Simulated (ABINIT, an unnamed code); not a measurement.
Two runs on LiNbO3 (R3c).

```
Li Nb O
1.0
     2.57580    1.48714    4.62300
    -2.57580    1.48714    4.62300
     0.00000   -2.97428    4.62300
Li Nb O
2 2 6
Cartesian
  0.0000 0.0000 3.9041
  0.0000 0.0000 10.8386
  0.0000 0.0000 0.0008
  0.0000 0.0000 6.9353
  -0.6338 -1.4403 5.5026
  1.5642 0.1713 5.5026
  -0.9305 1.2690 5.5026
  -1.6453 -0.2181 7.8141
  0.6338 1.5340 7.8141
  1.0116 -1.3159 7.8141
```

The cell and positions come from the Crystallography Open Database and are kept as given unless a step says otherwise.

The first (ABINIT, G0W0 on PBE, norm-conserving files, 4×4×4 mesh, 233 bands, screening to 141.5 eV, Godby-Needs plasmon pole) moved the gap on the mesh from 3.62 eV to 5.08 eV.

Question: What gap does the second give (unnamed code, G0W0 on PBE, PAW, 4×4×4 mesh, 233 bands, screening to 141.5 eV, contour deformation)?

5.16 eV, that is +0.08 eV from the first. These two treatments agree here; that need not hold for other pole counts or grids.

In the G0W0 run levels were corrected at 2 k points alone, so a gap called «on the mesh» is the least over those, and an edge elsewhere would be missed.

The many-body steps are scalar-relativistic: spin-orbit coupling is not in them.

Measured cost of this study's runs, whether or not they are used above (PBE, LiNbO3, 10 atoms), on shared hosts:

| program | run | k-mesh | cutoff | bands | empty bands | screening cutoff | frequencies | hardware | wall time |
| --- | --- | --- | --- | --- | --- | --- | --- | --- | --- |
| unnamed code | G0W0 | 4×4×4 | 420 eV | – | 199 | 141.5 eV | contour deformation | 16 threads of Arm Neoverse V2 | 55 s |

Each time is that of one step. Some steps read the files of earlier runs, which need not all be listed here.

[Paths, hosts, dates, memory and timing lines, banners, echoed tables and standing remarks are left out of the program output.]

[Logs are printed without paths, hosts, clocks, repeated set-up lines and the standing remarks that a program may print on its own settings, such as how far it seeks lower states.]

[Runs of the session that timed out or met a known fault of the program may be left out.]

[Hosts, paths, dates, database ids (printed as entryN), source tags and the programs' standing remarks are cut or masked in the printed files.]

[G0W0 gaps are taken among the corrected bands and points alone; a level outside them can change the order at an edge.]

[Where the unnamed code stands beside ABINIT at settings called matched, ABINIT's density can come from a denser mesh and the files from another edition; pairs whose starting gaps differed by over 0.03 eV were left out, so agreement reads better than it is.]
